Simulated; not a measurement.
Entries from a set of simulations; values are calculated unless marked as measured.

## The energy per atom of Ba3CaTa2O9 (P-3m1)

Symmetry: P-3m1, No. 164, trigonal system. Conventional cell: a = 5.873 Å, b = 5.873 Å, c = 7.260 Å, α = 90.00°, β = 90.00°, γ = 120.00°. Nearest to Ba lie 12 O at 2.94 to 3.03 Å. Ba has 12 O at 2.90 to 2.94 Å nearest. Ca has 6 O at 2.25 Å nearest. Nearest to Ta lie 6 O at 1.91 to 2.09 Å. O has 1 Ta at 1.91 Å and 1 Ca at 2.25 Å and 4 Ba at 2.90 to 3.03 Å nearest. O has 2 Ta at 2.09 Å and 4 Ba at 2.94 to 2.95 Å nearest. Farther neighbours and most contacts between anions are not listed.

* method: plane-wave PAW DFT, PBEsol; relaxation of a reference phase for chemical potentials; PAW set soft_1
* program: unnamed code
* settings: cutoff 420 eV, 5×5×4 k-mesh, smearing width 0.01 eV, PAW set soft 1
* cost: 1 run, 98 s in all on 4 threads of Arm Neoverse N1, shared host (the runs of this entry)
* formation energy from Ba (bcc), Ca (fcc), Ta (bcc) and O (O2 molecule): -3.144 eV/atom
* volume per atom, start and end: 15.18 and 14.46 Å³
* cell vectors at the end, lengths: 5.873, 5.873, 7.260 Å

The cell shrank by 4.7 % in volume. From the first step to the last the energy fell by 0.223 eV, across changes of basis, and the largest move was 0.010 Å (O7 and 5 other atoms alike).

[Hosts, paths, dates, database ids (printed as entryN), source tags and the programs' standing remarks are cut or masked in the printed files.]
